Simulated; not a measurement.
# EuP2Rh2: parallel and opposed starts

Wanted: the moments of EuP2Rh2 and the energy of each order that was tried.

Program: an electronic-structure code. Level of theory: LDA with U = 6 eV on Eu f; plane-wave spin-polarised DFT, collinear, default PAW files, self-consistent single point. Results are calculated unless marked as measured.

### Step 1. The starting structure

It takes space group I4/mmm (No. 139, tetragonal). The conventional cell has a = 4.022 Å, b = 4.022 Å, c = 9.912 Å, α = 90.00°, β = 90.00°, γ = 90.00°. Nearest to Eu lie 8 P at 3.07 Å and 8 Rh at 3.19 Å. P has 1 P at 2.29 Å and 4 Rh at 2.41 Å and 4 Eu at 3.07 Å nearest. Nearest to Rh lie 4 P at 2.41 Å and 4 Rh at 2.84 Å and 4 Eu at 3.19 Å. Farther neighbours are not listed.

### Step 2. Order 1, typed as ferro +

A self-consistent run from these starting moments shows which magnetic state they lead to.

All moments start parallel, the simplest order.

The input, input.yaml:

```yaml
crystal:
  lattice:
    - [-2.01094095, 2.01094095, 4.95597432]
    - [2.01094095, -2.01094095, 4.95597432]
    - [2.01094095, 2.01094095, -4.95597432]
  atoms:
    - { symbol: Eu, position: [0.0, 0.0, 0.0], spin: 7.0 }
    - { symbol: P, position: [0.61562179, 0.61562179, 0.0] }
    - { symbol: P, position: [0.38437821, 0.38437821, 0.0] }
    - { symbol: Rh, position: [0.75, 0.25, 0.5] }
    - { symbol: Rh, position: [0.25, 0.75, 0.5] }
magnetization:
  spin_polarized: true
kpoints:
  mp_grid: { grid: [14, 14, 14] }
hamiltonian:
  xc: lda
  hubbard:
    sites: [{ species: Eu, l: f, u_eff: 6.0 }]
    projectors: ortho-atomic
scf:
  occupations: { method: fermi_dirac, width: 0.1 }
  lower_state_search: "off"
checkpoint:
  write: ground.run
  compress: false
  write_wavefunctions: false
  write_every: 100000
```

Run with:

```bash
$ dft run input.yaml --threads 4 --pin off --max-ram 8192MiB --backend cpu --events-out ev --progress --plain --runs-dir out
```

Numbers of over 12 decimals in the logs are rounded to 6 here.

The program printed:

```text
basis.fft_grid_basis auto: the FFT boxes are laid along the combinations [[1, 0, 1], [0, 1, 1], [0, 0, 1]] of the cell's own vectors, 4.022, 4.022 and 5.714 Å long. The dense box has 27×27×40 points. Along the cell's own vectors, as sized, it would have 40×40×40, 2.19 times as many. Of the 16 symmetry operations that the crystal satisfies within crystal.symmetry.tolerance (time reversal apart; of a slab, those that k [...]
Engine: dft, aarch64-unknown-linux-gnu
Pseudopotentials: kind: paw
Pseudopotential: Eu, paw, valence charge 17, recommended cutoff 420 eV (normal), Eu.paw
Pseudopotential: P, paw, valence charge 5, recommended cutoff 420 eV (normal), P.paw
Pseudopotential: Rh, paw, valence charge 17, recommended cutoff 420 eV (normal), Rh.paw
Functional definition: SPW92
  exchange = slater_x
  correlation = pw_c
Crystal: 5 atoms, lattice volume = 80.166 Å³
Basis set: ecut = 420 eV, 1621 PW (Γ), FFT grids on a1+a3, a2+a3, a3
Bands: 41, of which v1, the nominal top of the filled ones, is band 31 counted from 1 (30 counted from 0)
Symmetry: 16 space group operations
Space group: I4/mmm (ITA 139), of the structure as read, at distance tolerance 4.3e-5 Å
Magnetic group: BNS 139.531 (UNI 1191), of the structure as read, at distance tolerance 4.3e-5 Å
k-points: 244 of 2744
Non-local potential: Eu, projectors of the file, l = 0: 3, l = 1: 2, l = 2: 2, l = 3: 3
Non-local potential: P, projectors of the file, l = 0: 2, l = 1: 2, l = 2: 2
Non-local potential: Rh, projectors of the file, l = 0: 3, l = 1: 2, l = 2: 2, l = 3: 1
PAW form: soft (Blöchl's): semilocal exchange-correlation on the pseudo side does not see the compensation charge
PAW frozen core: Eu, regenerated for the run's functional, and the local potential with it (the file was generated under x = pbe(κ = 0.804, μ = 0.219515), c = pbe(β = 0.066725))
PAW frozen core: P, regenerated for the run's functional, and the local potential with it (the file was generated under x = pbe(κ = 0.804, μ = 0.219515), c = pbe(β = 0.066725))
PAW frozen core: Rh, regenerated for the run's functional, and the local potential with it (the file was generated under x = pbe(κ = 0.804, μ = 0.219515), c = pbe(β = 0.066725))
PAW one-centre angular grid: Eu, 590 points (default); XC on 64 Gauss nodes
PAW one-centre angular grid: P, 110 points (default); XC on 64 Gauss nodes
PAW one-centre angular grid: Rh, 590 points (default); XC on 64 Gauss nodes
Initial density: superposition of atomic densities (chi_scale 0.1, normalization cell)
Starting moments: Σ|m| = 7 μB on 1 of 5 sites
Initial wavefunctions: pseudopotential atomic-orbital guess
Functional: x = slater, c = lda
SCF iter   1: F=—  HF=-22580.335407 eV  |F-HF|=—  |Δ(HF+E_count)|=         —  Δρ=2.35e-1 (↑2.35e-1 ↓1.80e-1)  dr2=1.59e1  dr2_m=2.95e1  M=7.288 μB ∫|m|=7.509 μB  β_m=1.00  ethr=3.10e-3  ⟨swp⟩=6.3  Hψ=76784  notcnv=0
preconditioner: auto → Kerker (q_TF=auto, 2.607 Å⁻¹)  [metal: Δε(μ)=0.004 eV  Ē_g=9.886 eV  σ=0.100 eV  W_gap=0.01  n_scr=32 (ndim 8)  ℏωp=27.2 eV  f_vac=0.000  D(μ)=1.96/eV (n_scr^D=10)]
spin=Collinear: Kerker preconditioning applied to the charge; magnetization (m = ρ↑ − ρ↓) channel mixes plain (no charge-response kernel on spin).
SCF iter   2: F=—  HF=-22571.722332 eV  |F-HF|=—  |Δ(HF+E_count)|=    8.61e0  Δρ=4.29e-2 (↑4.29e-2 ↓2.55e-2)  dr2=2.25e0  dr2_m=4.84e-1  M=7.076 μB ∫|m|=7.261 μB  β_m=1.00  ethr=3.10e-3  ⟨swp⟩=3.1  Hψ=46511  notcnv=0  defer=1428
SCF iter   3: F=—  HF=-22574.388432 eV  |F-HF|=—  |Δ(HF+E_count)|=    2.67e0  Δρ=1.20e-2 (↑1.20e-2 ↓8.84e-3)  dr2=2.48e-1  dr2_m=9.08e-3  M=7.012 μB ∫|m|=7.148 μB  β_m=1.00  ethr=3.10e-3  ⟨swp⟩=3.9  Hψ=35438  notcnv=0  defer=1424
SCF iter   4: F=—  HF=-22577.134982 eV  |F-HF|=—  |Δ(HF+E_count)|=    2.75e0  Δρ=4.81e-3 (↑4.59e-3 ↓4.81e-3)  dr2=6.68e-2  dr2_m=2.23e-3  M=6.997 μB ∫|m|=7.119 μB  β_m=1.00  ethr=4.07e-4  ⟨swp⟩=2.5  Hψ=38893  notcnv=0  defer=1298
SCF iter   5: F=—  HF=-22578.796537 eV  |F-HF|=—  |Δ(HF+E_count)|=    1.66e0  Δρ=5.40e-3 (↑5.40e-3 ↓2.65e-3)  dr2=9.74e-3  dr2_m=9.54e-3  M=6.959 μB ∫|m|=7.079 μB  β_m=0.30  ethr=1.10e-4  ⟨swp⟩=2.6  Hψ=34925  notcnv=0  defer=1297
SCF iter   6: F=—  HF=-22579.351742 eV  |F-HF|=—  |Δ(HF+E_count)|=   5.55e-1  Δρ=2.76e-3 (↑1.47e-3 ↓2.76e-3)  dr2=6.40e-3  dr2_m=2.40e-3  M=6.974 μB ∫|m|=7.090 μB  β_m=1.00  ethr=1.60e-5  ⟨swp⟩=2.1  Hψ=36151  notcnv=0  defer=1295
SCF iter   7: F=—  HF=-22579.604381 eV  |F-HF|=—  |Δ(HF+E_count)|=   2.53e-1  Δρ=3.63e-3 (↑3.63e-3 ↓6.68e-4)  dr2=7.24e-3  dr2_m=3.18e-3  M=6.949 μB ∫|m|=7.068 μB  β_m=0.30  ethr=1.05e-5  ⟨swp⟩=2.4  Hψ=32864  notcnv=0  defer=1295
SCF iter   8: F=—  HF=-22579.699855 eV  |F-HF|=—  |Δ(HF+E_count)|=   9.55e-2  Δρ=1.97e-3 (↑1.97e-3 ↓6.83e-4)  dr2=1.53e-3  dr2_m=1.22e-3  M=6.955 μB ∫|m|=7.072 μB  β_m=0.30  ethr=1.05e-5  ⟨swp⟩=2.0  Hψ=28737  notcnv=0  defer=1300
SCF iter   9: F=—  HF=-22579.748213 eV  |F-HF|=—  |Δ(HF+E_count)|=   4.84e-2  Δρ=8.25e-4 (↑6.12e-4 ↓8.25e-4)  dr2=4.69e-5  dr2_m=3.67e-4  M=6.961 μB ∫|m|=7.076 μB  β_m=0.30  ethr=2.51e-6  ⟨swp⟩=2.0  Hψ=29342  notcnv=0  defer=1300
Mixer restart at iter 9: flushing history
spin-set hold released at iteration 9 (site moments contracting): the magnetisation degrees of freedom join the quasi-Newton model from the next iteration; the mixer history was flushed
SCF iter  10: F=—  HF=-22579.772231 eV  |F-HF|=—  |Δ(HF+E_count)|=   2.40e-2  Δρ=7.68e-4 (↑5.47e-4 ↓7.68e-4)  dr2=4.83e-5  dr2_m=3.09e-4  M=6.961 μB ∫|m|=7.076 μB  β_m=0.65  ethr=7.69e-8  ⟨swp⟩=3.0  Hψ=34991  notcnv=0  defer=1300
SCF iter  11: F=—  HF=-22579.796577 eV  |F-HF|=—  |Δ(HF+E_count)|=   2.43e-2  Δρ=5.10e-4 (↑5.10e-4 ↓2.49e-4)  dr2=5.37e-5  dr2_m=1.05e-4  M=6.959 μB ∫|m|=7.074 μB  β_m=0.80  ethr=7.69e-8  ⟨swp⟩=3.0  Hψ=42327  notcnv=0  defer=1300
SCF iter  12: F=—  HF=-22579.796612 eV  |F-HF|=—  |Δ(HF+E_count)|=   3.46e-5  Δρ=2.97e-4 (↑2.97e-4 ↓1.00e-4)  dr2=1.04e-4  dr2_m=1.07e-5  M=6.962 μB ∫|m|=7.076 μB  β_m=0.65  ethr=7.69e-8  ⟨swp⟩=2.0  Hψ=29951  notcnv=0  defer=1300
SCF iter  13: F=—  HF=-22579.796581 eV  |F-HF|=—  |Δ(HF+E_count)|=   3.10e-5  Δρ=3.56e-5 (↑2.59e-5 ↓3.56e-5)  dr2=5.88e-7  dr2_m=6.33e-7  M=6.961 μB ∫|m|=7.075 μB  β_m=0.76  ethr=7.69e-8  ⟨swp⟩=2.0  Hψ=26389  notcnv=0  defer=1300
SCF iter  14: F=—  HF=-22579.796582 eV  |F-HF|=—  |Δ(HF+E_count)|=   5.14e-7  Δρ=2.25e-5 (↑2.25e-5 ↓1.40e-5)  dr2=4.85e-7  dr2_m=1.52e-7  M=6.961 μB ∫|m|=7.075 μB  β_m=0.65  ethr=9.63e-10  ⟨swp⟩=2.0  Hψ=30804  notcnv=0  defer=1300
iter 15 met the thresholds in force, and the SCF goes on: an eigenvalue changes by 0.82 meV, over its tolerance of 0.50 meV (output.eigenvalues, Limitations)
SCF iter  15: F=-22579.796581 eV  HF=-22579.796582 eV  |F-HF|=2.83e-8  |Δ(HF+E_count)|=   5.30e-9  Δρ=4.45e-6 (↑4.45e-6 ↓2.39e-6)  dr2=4.26e-8  dr2_m=3.87e-9  M=6.961 μB ∫|m|=7.075 μB  β_m=0.79  ethr=1.64e-10  ⟨swp⟩=8.8  Hψ=86357  notcnv=0
SCF iter  16: F=-22579.796582 eV  HF=-22579.796582 eV  |F-HF|=2.78e-9  |Δ(HF+E_count)|=   5.54e-9  Δρ=1.06e-6 (↑1.06e-6 ↓9.65e-7)  dr2=5.60e-9  dr2_m=9.18e-11  M=6.961 μB ∫|m|=7.075 μB  ethr=6.98e-11  ⟨swp⟩=1.6  Hψ=45603  notcnv=0
SCF 1 converged in 16 iterations: F = -22579.796582 eV  dr2 = 5.60e-9
  greatest PAW one-centre occupation: 1.000 electrons in one spin orbital (limit 2), on the Eu atom at site 0 (counted from 0), in its partial waves of l = 0
SCF converged after 16 iterations
an eigenvalue changed by more than its tolerance at an iteration that met the thresholds in force, so the SCF went on 1 time: the last check found none over its tolerance
Magnetization: 6.9607 μB (33.9804 up, 27.0196 down)
Absolute magnetization: 7.0749 μB (∫|ρ↑−ρ↓|, with the PAW one-centre terms)
Spin contamination: 0.1722 ħ² per cell (⟨S²⟩ above its minimum at these occupations)
Per-site moments (μB) at R_I (Å): [(6.820045, 1.264780), (-0.012347, 0.945481), (-0.012347, 0.945481), (-0.012793, 0.994970), (-0.012793, 0.994970)]
Free energy (F): -22579.796582 eV
Harris-Foulkes:  -22579.796582 eV  (|F-HF|=2.78e-9)
Internal energy: -22579.698734 eV  (E = F + TS)
E sigma→0 (E₀):  -22579.747658 eV
Entropy (-TS):   -0.097848 eV (-19.570 meV/atom)
Fermi energy:    16.472304 eV
--- Per-component energies (eV) ---
  E_band       = -201.666803
  E_kinetic    = 1656.095876
  E_local      = -6118.230219  (includes V_loc(G=0)·N_el)
  E_nonlocal   = 1271.125617
  E_hartree    = 2346.864421
  E_xc         = -745.764386
  E_vxc        = -889.154062  (∫ρ·V_xc dr)
  E_hubbard    = 0.393318  (on-site DFT+U / exact-exchange correction)
  E_vhub       = -19.923680  (the Hubbard potential's part of the band-sum identity)
  E_paw        = -14198.935469  (= ΣΔE_a)
  E_vpaw       = -795.309415  (= ΣTr[D̂ρ^β])
  E_aug_tail   = 0.001567  (compensation charges beyond the density's cutoff)
  E_ewald      = -6793.864014
  E_core_change = 2.614556  (= ΣΔE_core)
  E_smearing   = -0.097848  (= −TS)
  E_closure    = 0.000000  (closes the sum)
  Σ components = -22579.796582   (vs F -22579.796582, Δ=0.00e0)
Occupation matrices written to <dir>
```

Run time: 45 s. Hardware: 4 threads of Arm Neoverse V1, shared host; peak memory 1.4 GiB.

Site moment by atom:

```
atom  site moment (μB)
 Eu1              6.82
  P2             -0.01
  P3             -0.01
 Rh4             -0.01
 Rh5             -0.01
```

The run ends ferromagnetic, with moments up to 6.82 μB.

### Step 3. Run 2 (antiferro q=(0,0,1/2) +−)

Wavevectors q are in fractions of the reciprocal vectors of the first cell as typed.

Now an order with opposed moments, at the same cutoff and smearing.

This order needs a doubled cell of 10 atoms.

input.yaml, the sections that differ from step 2:

```yaml
crystal:
  lattice:
    - [-2.01094095, 2.01094095, 4.95597432]
    - [2.01094095, -2.01094095, 4.95597432]
    - [4.0218819, 4.0218819, -9.91194864]
  atoms:
    - { symbol: Eu, position: [0.0, 0.0, 0.0], spin: 7.0 }
    - { symbol: Eu, position: [0.0, 0.0, 0.5], spin: -7.0 }
    - { symbol: P, position: [0.61562179, 0.61562179, 0.0] }
    - { symbol: P, position: [0.61562179, 0.61562179, 0.5] }
    - { symbol: P, position: [0.38437821, 0.38437821, 0.0] }
    - { symbol: P, position: [0.38437821, 0.38437821, 0.5] }
    - { symbol: Rh, position: [0.75, 0.25, 0.25] }
    - { symbol: Rh, position: [0.75, 0.25, 0.75] }
    - { symbol: Rh, position: [0.25, 0.75, 0.25] }
    - { symbol: Rh, position: [0.25, 0.75, 0.75] }
kpoints:
  mp_grid: { grid: [14, 14, 7] }
# magnetization, hamiltonian, scf, checkpoint: as in step 2
```

The program printed:

```text
[...]
Crystal: 10 atoms, lattice volume = 160.331 Å³
Basis set: ecut = 420 eV, 3211 PW (Γ), FFT grids on a1+a2+a3, a2, −a1+a2
Bands: 82, of which v1, the nominal top of the filled ones, is band 61 counted from 1 (60 counted from 0)
Symmetry: 8 space group operations
[...]
k-points: 228 of 1372
[...]
Starting moments: Σ|m| = 14 μB on 2 of 10 sites
Starting magnetic order: antiferromagnet; a translation exchanges its spin sublattices: spin-degenerate at every k-point
[...]
SCF iter   1: F=—  HF=-45160.813783 eV  |F-HF|=—  |Δ(HF+E_count)|=         —  Δρ=2.09e-1 (↑2.09e-1 ↓2.09e-1)  dr2=3.21e1  dr2_m=5.90e1  M=0.000 μB ∫|m|=14.980 μB  β_m=1.00  ethr=3.10e-3  ⟨swp⟩=5.9  Hψ=71313  notcnv=0  defer=251
[...]
SCF iter  16: F=-45159.594947 eV  HF=-45159.594947 eV  |F-HF|=3.12e-9  |Δ(HF+E_count)|=   2.99e-8  Δρ=8.36e-7 (↑8.36e-7 ↓8.36e-7)  dr2=5.50e-9  dr2_m=1.99e-10  M=0.000 μB ∫|m|=14.148 μB  ethr=8.20e-11  ⟨swp⟩=15.4  Hψ=92248  notcnv=0
SCF 1 converged in 16 iterations: F = -45159.594947 eV  dr2 = 5.50e-9
[...]
SCF converged after 16 iterations
Magnetization: 0.0000 μB (61.0000 up, 61.0000 down)
Absolute magnetization: 14.1466 μB (∫|ρ↑−ρ↓|, with the PAW one-centre terms)
[...]
Per-site moments (μB) at R_I (Å): [(6.818666, 1.264780), (-6.818666, 1.264780), (-0.000809726, 0.945481), (0.000809726, 0.945481), (-0.000809726, 0.945481), (0.000809726, 0.945481), (2.8902280216943415e-16, 0.994970), (-2.504916671368076e-16, 0.994970), (-2.2781827266109224e-16, 0.994970), (2.9843711677446757e-16, 0.994970)]
Free energy (F): -45159.594947 eV
[...]
Internal energy: -45159.398208 eV  (E = F + TS)
E sigma→0 (E₀):  -45159.496578 eV
Entropy (-TS):   -0.196739 eV (-19.674 meV/atom)
Fermi energy:    16.473071 eV
[...]
Occupation matrices written to <dir>
```

Elapsed: 1.8 min, on 4 threads; peak memory 4.1 GiB.

Site moment by atom:

```
atom  site moment (μB)
 Eu1              6.82
 Eu2             -6.82
  P3              0.00
  P4              0.00
  P5              0.00
  P6              0.00
 Rh7              0.00
 Rh8              0.00
 Rh9              0.00
Rh10              0.00
```

The run ends antiferromagnetic, with moments up to 6.82 μB, 0.178 meV an atom below the first run in free energy.

### Step 4. Order 3, typed as antiferro q=(0,1/2,0) +−

The density is converged from the given moments; the state reached depends on that start.

The cell is doubled to 10 atoms to hold this order.

This run holds the same structure in another cell (b 5.714 → 11.428 Å, c 11.428 → 5.714 Å).

input.yaml, the sections that differ from step 3:

```yaml
crystal:
  lattice:
    - [-2.01094095, 2.01094095, 4.95597432]
    - [4.0218819, -4.0218819, 9.91194864]
    - [2.01094095, 2.01094095, -4.95597432]
  atoms:
    - { symbol: Eu, position: [0.0, 0.0, 0.0], spin: 7.0 }
    - { symbol: Eu, position: [0.0, 0.5, 0.0], spin: -7.0 }
    - { symbol: P, position: [0.61562179, 0.307810895, 0.0] }
    - { symbol: P, position: [0.61562179, 0.807810895, 0.0] }
    - { symbol: P, position: [0.38437821, 0.192189105, 0.0] }
    - { symbol: P, position: [0.38437821, 0.692189105, 0.0] }
    - { symbol: Rh, position: [0.75, 0.125, 0.5] }
    - { symbol: Rh, position: [0.75, 0.625, 0.5] }
    - { symbol: Rh, position: [0.25, 0.375, 0.5] }
    - { symbol: Rh, position: [0.25, 0.875, 0.5] }
kpoints:
  mp_grid: { grid: [14, 7, 14] }
# magnetization, hamiltonian, scf, checkpoint: as in step 3
```

The program printed:

```text
[...]
Crystal: 10 atoms, lattice volume = 160.331 Å³
Basis set: ecut = 420 eV, 3165 PW (Γ), FFT grids on a1+a3, a2+2a3, a3
Bands: 82, of which v1, the nominal top of the filled ones, is band 61 counted from 1 (60 counted from 0)
Symmetry: 4 space group operations
[...]
k-points: 372 of 1372
[...]
Starting moments: Σ|m| = 14 μB on 2 of 10 sites
[...]
Free energy (F): -45159.601375 eV
[...]
Internal energy: -45159.405899 eV  (E = F + TS)
E sigma→0 (E₀):  -45159.503637 eV
Entropy (-TS):   -0.195477 eV (-19.548 meV/atom)
Fermi energy:    16.471099 eV
[...]
Occupation matrices written to <dir>
[key lines of the parts left out:]
SCF converged after 14 iterations
Magnetization: 0.0000 μB (61.0000 up, 61.0000 down)
```

Wall time 2.6 min (4 threads); peak memory 6.3 GiB; 10 min of CPU time.

Site moment by atom:

```
atom  site moment (μB)
 Eu1              6.82
 Eu2             -6.82
  P3              0.00
  P4              0.00
  P5              0.00
  P6              0.00
 Rh7             -0.01
 Rh8              0.01
 Rh9              0.01
Rh10             -0.01
```

The run ends antiferromagnetic, with moments up to 6.82 μB, 0.821 meV an atom below the first run in free energy.

### Step 5. Run 4 (antiferro q=(1/2,1/2,1/2) +−)

The cell is doubled to 10 atoms to hold this order.

This run holds the same structure in another cell (a 5.714 → 11.428 Å, b 11.428 → 9.912 Å, c 5.714 → 4.022 Å, α 138.8 → 90.0°, β 138.8 → 69.4°, γ 59.7 → 29.8°).

input.yaml, the sections that differ from step 4:

```yaml
crystal:
  lattice:
    - [-4.0218819, 4.0218819, 9.91194864]
    - [0.0, 0.0, 9.91194864]
    - [0.0, 4.0218819, 0.0]
  atoms:
    - { symbol: Eu, position: [0.0, 0.0, 0.0], spin: 7.0 }
    - { symbol: Eu, position: [0.5, 0.0, 0.0], spin: -7.0 }
    - { symbol: P, position: [0.0, 0.61562179, 0.0] }
    - { symbol: P, position: [0.5, 0.61562179, 0.0] }
    - { symbol: P, position: [0.0, 0.38437821, 0.0] }
    - { symbol: P, position: [0.5, 0.38437821, 0.0] }
    - { symbol: Rh, position: [0.0, 0.25, 0.5] }
    - { symbol: Rh, position: [0.5, 0.25, 0.5] }
    - { symbol: Rh, position: [0.5, 0.75, 0.5] }
    - { symbol: Rh, position: [0.0, 0.75, 0.5] }
kpoints:
  mp_grid: { grid: [7, 14, 14] }
# magnetization, hamiltonian, scf, checkpoint: as in step 4
```

The program printed:

```text
[...]
Crystal: 10 atoms, lattice volume = 160.331 Å³
Basis set: ecut = 420 eV, 3161 PW (Γ)
Bands: 82, of which v1, the nominal top of the filled ones, is band 61 counted from 1 (60 counted from 0)
[... 1 set-up line left out ...]
[...]
k-points: 144 of 1372
[...]
Starting moments: Σ|m| = 14 μB on 2 of 10 sites
[...]
Free energy (F): -45159.601080 eV
[...]
Internal energy: -45159.403796 eV  (E = F + TS)
E sigma→0 (E₀):  -45159.502438 eV
Entropy (-TS):   -0.197284 eV (-19.728 meV/atom)
Fermi energy:    16.472374 eV
[...]
Occupation matrices written to <dir>
[key lines of the parts left out:]
SCF converged after 14 iterations
Magnetization: 0.0000 μB (61.0000 up, 61.0000 down)
```

Wall time 59 s (4 threads); peak memory 2.9 GiB.

The run ends antiferromagnetic, with moments up to 6.82 μB, 0.792 meV an atom below the first run in free energy.

### Step 6. Ranking

Lowest of the starts tried; no proof of the ground state. Ranking, by row:

| typed order | final state | order kept | energy over the lowest (meV an atom) | energy (meV a magnetic atom) | largest moment (μB) | net moment (μB a cell) | atoms |
| --- | --- | --- | --- | --- | --- | --- | --- |
| antiferro q=(0,1/2,0) +- | antiferromagnetic | yes | 0 | 0 | 6.824 | 0 | 10 |
| antiferro q=(1/2,1/2,1/2) +- | antiferromagnetic | yes | 0.03 | 0.148 | 6.821 | 0 | 10 |
| antiferro q=(0,0,1/2) +- | antiferromagnetic | yes | 0.643 | 3.214 | 6.819 | 0 | 10 |
| ferro + | ferromagnetic | yes | 0.821 | 4.106 | 6.82 | 6.961 | 5 |

### Step 7. Results

| Quantity | Value |
| --- | --- |
| lowest state found | antiferromagnetic (typed antiferro q=(0,1/2,0) +−) |
| largest site moment in that state | 6.82 μB |
| net moment a cell in that state | 0 μB |
| next state | antiferromagnetic, 0.148 meV a magnetic atom higher |

**Reading.** Of the runs that finished, the antiferromagnetic state from the start «antiferro q=(0,1/2,0) +−» lies lowest, with moments up to 6.82 μB, 0.15 meV a magnetic atom below the next, another antiferromagnetic state. The two lowest states lie so close that the mesh, the functional or spin–orbit coupling could swap them. The moments on Eu change by no more than 1 % between the orders, so they keep their size. These are free energies at a smearing of 0.1 eV.

**Limits.** Only free energies at a smearing of 0.1 eV are compared; with states at the Fermi level the differences shift at zero width. Only the starts of this study were tried, which is no proof of the ground state: further patterns and wavevectors are not in the ranking. The cell is a computed entry of a database, at its computed volume; whether it is the phase that this substance takes at low temperature was not checked, so the results belong to this structure alone. The program's own search for lower states was off in the run that this rests on. The 4f shell is half filled, so it carries no orbital moment to first order.

[Logs and program files are shortened in this print: banners, set-up blocks, solver, clock and traceback lines can be left out without a mark of their own.]

[Logs are printed without paths, hosts, clocks, repeated set-up lines and the standing remarks that a program may print on its own settings, such as how far it seeks lower states.]

[Hosts, paths, dates, database ids (printed as entryN), source tags and the programs' standing remarks are cut or masked in the printed files.]

[Where a cell is said to come from a database of computed structures, the database is the Materials Project.]
